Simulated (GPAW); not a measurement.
Planning a run of GPAW 26.7.0 on Selenium (P3_121, 3 atoms a cell). The input:

```python
import json
import numpy as np
from gpaw.mpi import world
from gpaw import GPAW

calc = GPAW('gs.gpw').fixed_density(kpts={'size': (6, 6, 6), 'gamma': True},
    nbands=126,
    convergence={'bands': 108},
    txt='nscf.txt')
calc.write('full.gpw', mode='all')
res = {}
kpts = calc.get_ibz_k_points()
res['kpts'] = kpts
res['eigenvalues'] = [calc.get_eigenvalues(kpt=k) for k in range(len(kpts))]
res['n_electrons'] = calc.get_number_of_electrons()

if world.rank == 0:
    with open('result.json', 'w') as f:
        json.dump(res, f, default=lambda x: x.tolist())
```

```sh
mpirun -n 4 gpaw python run.py
```

The stored states that it reads are on a 6×6×6 mesh. It takes space group P3_121 (No. 152, trigonal). Conventional cell: a = 4.366 Å, b = 4.366 Å, c = 4.954 Å, α = 90.00°, β = 90.00°, γ = 120.00°. Nearest to Se lie 2 Se at 2.37 Å.

How long will it take on 4 MPI ranks of Intel Xeon Platinum 8488C (Sapphire Rapids), shared host, and how much memory?

It took 1.8 min; on shared hardware allow 55 s to 3.7 min. Peak host memory was 0.97 GiB.

[Paths, hosts, dates, memory and timing lines, banners, echoed tables and standing remarks are left out of the program output.]

[Logs are printed without paths, hosts, clocks, repeated set-up lines and the standing remarks that a program may print on its own settings, such as how far it seeks lower states.]

[Runs of the session that timed out or met a known fault of the program may be left out.]

[Hosts, paths, dates, database ids (printed as entryN), source tags and the programs' standing remarks are cut or masked in the printed files.]
